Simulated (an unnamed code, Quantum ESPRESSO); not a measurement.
# CsH (Pm-3m): from Born charge to LO-TO splitting

Wanted: the LO mode of CsH (Pm-3m) from the TO mode and the field response.

Calculated with Quantum ESPRESSO 7.5; DFT LDA, scalar-relativistic, plane waves, PseudoDojo norm-conserving pseudopotentials.

## Step 1: The relaxed structure

It takes space group Pm-3m (No. 221, cubic). The conventional cell has a = 3.637 Å, b = 3.637 Å, c = 3.637 Å, α = 90.00°, β = 90.00°, γ = 90.00°. Cs has 8 H at 3.15 Å nearest. H has 8 Cs at 3.15 Å nearest. Farther neighbours are not listed.

This is the cell after its relaxation at this level of theory, not the database cell from which that began.

## Step 2: What the response run gave

A linear-response run on the relaxed cell, with the response to an electric field; only its zone-centre results are used. Cutoff 74 Ry, k mesh 6×6×6.

Log:

```text
[banners, grids, parts of the stress and lines that vanish by symmetry left out]
Program PHONON v.7.5
     Reading xml data from directory:

[...]
Exchange-correlation= PW
                           (   1   4   0   0   0   0   0)
[...]
kinetic-energy cut-off    =      74.0000  Ry
     charge density cut-off    =     296.0000  Ry
     convergence threshold     =      1.0E-18
[...]
Exchange-correlation= PW
                           (   1   4   0   0   0   0   0)
[...]
q = (   0.0000000   0.0000000   0.0000000 )
     49 Sym.Ops. (with q -> -q+G )
     G cutoff =  354.0870  (  28017 G-vectors)     FFT grid: ( 40, 40, 40)
     number of k points=    20
[...]
Mode symmetry, O_h (m-3m)  point group:
[...]
Dielectric constant
[...]
End of electric fields calculation
          Dielectric constant in cartesian axis
          (       4.251847388       0.000000000       0.000000000 )
          (       0.000000000       4.251847388       0.000000000 )
          (       0.000000000       0.000000000       4.251847388 )
          Effective charges (d Force / dE) in cartesian axis without acoustic sum rule applied (asr)
           atom    1  Cs    Mean Z*:        1.17112
      Ex  (        1.17112        0.00000        0.00000 )
      Ey  (        0.00000        1.17112        0.00000 )
      Ez  (        0.00000        0.00000        1.17112 )
           atom    2  H     Mean Z*:       -1.17596
      Ex  (       -1.17596        0.00000        0.00000 )
      Ey  (        0.00000       -1.17596        0.00000 )
      Ez  (        0.00000        0.00000       -1.17596 )
          Effective charges Sum: Mean:       -0.00484
[...]
Effective charges (d Force / dE) in cartesian axis with asr applied:
           atom    1  Cs    Mean Z*:        1.17354
[...]
atom    2  H     Mean Z*:       -1.17354
[...]
Representation #   1 modes #   1   2   3
[...]
End of self-consistent calculation
     Convergence has been achieved
     Representation #   2 modes #   4   5   6
[...]
End of self-consistent calculation
     Convergence has been achieved
[...]
Dielectric constant in cartesian axis
          (       4.251847388       0.000000000       0.000000000 )
          (       0.000000000       4.251847388       0.000000000 )
          (       0.000000000       0.000000000       4.251847388 )
          Effective charges (d Force / dE) in cartesian axis without acoustic sum rule applied (asr)
           atom    1  Cs    Mean Z*:        1.17112
      Ex  (        1.17112        0.00000        0.00000 )
      Ey  (        0.00000        1.17112        0.00000 )
      Ez  (        0.00000        0.00000        1.17112 )
           atom    2  H     Mean Z*:       -1.17596
      Ex  (       -1.17596        0.00000        0.00000 )
      Ey  (        0.00000       -1.17596        0.00000 )
      Ez  (        0.00000        0.00000       -1.17596 )
          Effective charges Sum: Mean:       -0.00484
[...]
Effective charges (d Force / dE) in cartesian axis with asr applied:
           atom    1  Cs    Mean Z*:        1.17354
[...]
atom    2  H     Mean Z*:       -1.17354
[...]
q = (    0.000000000   0.000000000   0.000000000 )
[...]
freq (    1) =       0.016762 [THz] =       0.559121 [cm-1]
     freq (    2) =       0.016762 [THz] =       0.559121 [cm-1]
     freq (    3) =       0.016762 [THz] =       0.559121 [cm-1]
     freq (    4) =      12.460939 [THz] =     415.652199 [cm-1]
     freq (    5) =      12.460939 [THz] =     415.652199 [cm-1]
     freq (    6) =      12.460939 [THz] =     415.652199 [cm-1]
[...]
Mode symmetry, O_h (m-3m)  point group:
     freq (   1-   3) =          0.6  [cm-1]   --> T_1u G_15  G_4- I
     freq (   4-   6) =        415.7  [cm-1]   --> T_1u G_15  G_4- I

   JOB DONE.
```

```csv
quantity,value
cell volume Ω (Å³),48.092
mass of Cs (u),132.905
mass of H (u),1.008
"Born charge of Cs, raw (e)",1.171
"Born charge of H, raw (e)",-1.176
ε∞,4.252
ω(TO) after the sum rule (cm⁻¹),415.6
```

## Step 3: The calculation

The charges must sum to zero over the cell; taking off their mean, -0.002 e, leaves Z* = 1.174 e on Cs. In the polar mode Cs moves against H, so the reduced mass is μ = 132.91 × 1.01 / 133.91 = 1.000 u.

A longitudinal wave builds up a field that adds to the restoring force: ω(LO)² = ω(TO)² + 4π Z*² / (μ Ω ε∞), in Hartree atomic units. With μ = 1824 electron masses and Ω = 324.54 bohr³ the second term is 6.8776e-06 Ha², or 331286 cm⁻² (1 Ha = 219474.6 cm⁻¹).

So ω(LO) = √(172757 + 331286) = 710.0 cm⁻¹, and by the Lyddane-Sachs-Teller relation ε₀ = ε∞ (ω(LO)/ω(TO))² = 12.41.

## Step 4: Check against the program

The analysis program adds the same non-analytic term to the full matrix, here for q along (1 0 0).

Log:

```text
[banner, memory and clock lines left out]
Program DYNMAT v.7.5

     Reading Dynamical Matrix from file g.dyn
     ...Force constants read
     ...epsilon and Z* read

     Polarizability (A^3 units)
     multiply by 0.479858 for Clausius-Mossotti correction
        12.444880    0.000000    0.000000
         0.000000   12.444880    0.000000
         0.000000    0.000000   12.444880

     IR activities are in (D/A)^2/amu units

# mode   [cm-1]    [THz]      IR
    1     -0.00   -0.0000    0.0000
    2     -0.00   -0.0000    0.0000
    3      0.00    0.0000    0.0000
    4    415.64   12.4606   31.7604
    5    415.64   12.4606   31.7604
    6    709.95   21.2839   31.7604
```

ε₀ comes from the program's run without a direction of q.

```csv
quantity,by hand,program
ω(LO) (cm⁻¹),710.0,710.0
ε₀,12.41,12.41
```

## Step 5: Summary of results

| Property | Result |
| --- | --- |
| TO mode | 415.6 cm⁻¹ |
| LO mode | 710.0 cm⁻¹ |
| static dielectric constant | 12.41 |

The LO mode of CsH (Pm-3m) lies at 710 cm⁻¹, 294 cm⁻¹ above the TO mode; the formula meets the program within 0.1 cm⁻¹, as it must for a cubic crystal with one polar mode. ω(LO)² − ω(TO)² goes with Z*²/ε∞: an error of 5 % in ε∞ would move the LO mode by 11.2 cm⁻¹, and semilocal functionals tend to overestimate ε∞. These are harmonic values at zero temperature, at the volume of this functional, for the structure held cubic; stability elsewhere in the zone is no part of this calculation.

Wall times in the study that this comes from, which may hold more runs than are used here (LDA, CsH, 2 atoms, k-mesh 6×6×6, cutoff 74 Ry):

| program | run | hardware | runs | wall time |
| --- | --- | --- | --- | --- |
| Quantum ESPRESSO's pw.x | SCF | 4 MPI ranks of Arm Neoverse N1, overloaded host | 1 | 17 s |
| Quantum ESPRESSO's ph.x | phonons by linear response | 4 MPI ranks of Arm Neoverse N1, shared host | 1 | 83 s |
| Quantum ESPRESSO's dynmat.x | zone-centre modes, IR and Raman | 1 thread of Arm Neoverse N1, shared host | 2 | 0.54 to 0.67 s each |

Each time is that of one step. Some steps read the files of earlier runs, which need not all be listed here.

[Host names and launcher messages were left out of these logs when they were recorded.]

[Logs are printed without paths, hosts, clocks, repeated set-up lines and the standing remarks that a program may print on its own settings, such as how far it seeks lower states.]

[Hosts, paths, dates, database ids (printed as entryN), source tags and the programs' standing remarks are cut or masked in the printed files.]
